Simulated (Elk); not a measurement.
An input for Elk 11.2.3 (patched build) (Li2Se (Fm-3m)):

```
tasks
  185
  186
  187

xctype
  20

rgkmax
  8.5

gmaxvr
  18.0

lmaxapw
  10

lmaxo
  8

nxlo
  2

lorbcnd
  .true.

autolinengy
  .true.

tshift
  .false.

ngridk
  4 4 4

vkloff
  0.05 0.15 0.25

nempty
  10

swidth
  0.00551

scissor
  0.04994

gmaxrf
  2.5

wplot
  274 100 0
  0.0 0.5049

optcomp
  1 1
  2 2
  3 3

nvbse
  4

ncbse
  4

bsefull
  .true.

sppath
  './'

avec
  -0.0000000000 5.6739026892 5.6739026892
  5.6739026892 -0.0000000000 5.6739026892
  5.6739026892 5.6739026892 0.0000000000

atoms
  2
  'Li.in'
  2
  0.2500000000 0.2500000000 0.2500000000
  0.7500000000 0.7500000000 0.7500000000
  'Se.in'
  1
  0.0000000000 0.0000000000 0.0000000000
```

```sh
OMP_NUM_THREADS=8 elk > log
```

**Question.** How long will it take on 8 threads of Arm Neoverse V2, shared host, and how much memory?

It took 98 s; on shared hardware allow 49 s to 3.3 min. Peak host memory was 0.37 GiB.

The kernel grows as the square of the matrix size, and full diagonalisation as its cube.

[Paths, hosts, dates, memory and timing lines, banners, echoed tables and standing remarks are left out of the program output.]

[Logs are printed without paths, hosts, clocks, repeated set-up lines and the standing remarks that a program may print on its own settings, such as how far it seeks lower states.]

[Runs of the session that timed out or met a known fault of the program may be left out.]

[Hosts, paths, dates, database ids (printed as entryN), source tags and the programs' standing remarks are cut or masked in the printed files.]
